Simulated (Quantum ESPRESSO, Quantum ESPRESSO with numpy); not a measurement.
Computed results, one entry a study.

```xyz
4
Lattice="2.860 0.000 0.000 -1.430 2.477 0.000 0.000 0.000 5.324" Properties=species:S:1:pos:R:3 pbc="T T T" subject="NaCoO2: band edges, effective masses and transport" method="DFT PBEsol, scalar-relativistic, plane waves, PseudoDojo stringent norm-conserving pseudopotentials" program="Quantum ESPRESSO 7.5 and Quantum ESPRESSO with numpy post-processing" settings_of_one_run="cutoff 104 Ry, 9×9×4 k-mesh, fixed occupations, SCF threshold 1.00e-11 Ry" cost="8 runs, 6.7 min in all on 4 MPI ranks of Arm Neoverse V1, shared host (the runs of this entry)" notes="This run has no spin polarisation, although Co can carry a moment. Semilocal functionals usually give gaps that are too small, and light masses that are too light along with them. The run has no spin, although the cell holds d or f elements that can carry moments." gap="0.769 eV, indirect" valence_band_maximum="k = (0, 0.18, 0.44)" conduction_band_minimum="k = (0, 0.27, 0.33)" electron_masses_m="0.619, 1.28, 1.43" electron_valleys="6" hole_masses_m="1.75, 4.37, 12.9" hole_valleys="6" seebeck_coefficient_at_300_k_n_type_1e19_cm_minus3_x_y_z="-462, -462, -460 µV/K" seebeck_coefficient_at_300_k_p_type_1e19_cm_minus3_x_y_z="597, 597, 591 µV/K"
Na    0.000    0.000    2.662
Co    0.000    0.000    0.000
O     0.000    1.651    0.983
O     1.430    0.826    4.341
```

[Launcher and loader lines and one remark on files are left out of these logs.]

[Logs are printed without paths, hosts, clocks, repeated set-up lines and the standing remarks that a program may print on its own settings, such as how far it seeks lower states.]

[Hosts, paths, dates, database ids (printed as entryN), source tags and the programs' standing remarks are cut or masked in the printed files.]
